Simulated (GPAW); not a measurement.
# Calculated records

## Energy-loss spectra of BaTiO3 at finite momentum

The structure is tetragonal, space group P4mm (No. 99). The conventional cell has a = 4.000 Å, b = 4.000 Å, c = 4.018 Å, α = 90.00°, β = 90.00°, γ = 90.00°. Nearest to Ba lie 12 O at 2.79 to 2.88 Å. Nearest to Ti lie 6 O at 1.89 to 2.13 Å. O has 2 Ti at 2.00 Å and 4 Ba at 2.79 to 2.88 Å nearest. Nearest to O lie 2 Ti at 1.89 to 2.13 Å and 4 Ba at 2.83 Å. Farther neighbours and most contacts between anions are not listed.

```
Ba Ti O
1.0
     3.99980    0.00000    0.00000
     0.00000    3.99980    0.00000
     0.00000    0.00000    4.01800
Ba Ti O
1 1 3
Direct
  0.00000 0.00000 0.00000
  0.50000 0.50000 0.49000
  0.00000 0.50000 0.51700
  0.50000 0.00000 0.51700
  0.50000 0.50000 0.01900
```

* method: DFT, LDA, plane-wave PAW (GPAW data sets), scalar-relativistic, RPA, finite momentum transfer (and 3 further levels or steps)
* program: GPAW 26.7.0
* settings of one run: response mesh 8×8×8, line width 0.1 eV, local field cutoff 80 eV, cutoff 500 eV, momentum 0.278 Å⁻¹, RPA kernel
* cost: 4 runs, 4.4 min in all on 1 thread of Intel Xeon 6975P-C (Granite Rapids), shared host (the runs of this entry)
* notes: The database entry behind the starting cell differs from later determinations by our own check (c/a about 0.6 % short). Spin-orbit coupling is left out although heavy atoms are present. The window ends at 20 eV, and stronger loss can lie above it. Excitons are missing, and the LDA gap shifts the onset of loss.
* centre of weight of the strongest loss peak in the window (loss at finite momentum, q = 0.28 per Å): 13.1 eV
* centre of weight of the strongest loss peak in the window (loss with ALDA, q = 0.39 per Å): 13.0 eV

At q = 0.28 Å⁻¹ the loss function has distinct maxima near 13.2 eV, 15.3 eV, 17.2 eV and 18.6 eV.  Heights and fine structure depend on the k-mesh and the broadening typed.

[Machine, clock and banner lines and Python warnings are left out of the logs.]

[Logs are printed without paths, hosts, clocks, repeated set-up lines and the standing remarks that a program may print on its own settings, such as how far it seeks lower states.]

[Hosts, paths, dates, database ids (printed as entryN), source tags and the programs' standing remarks are cut or masked in the printed files.]
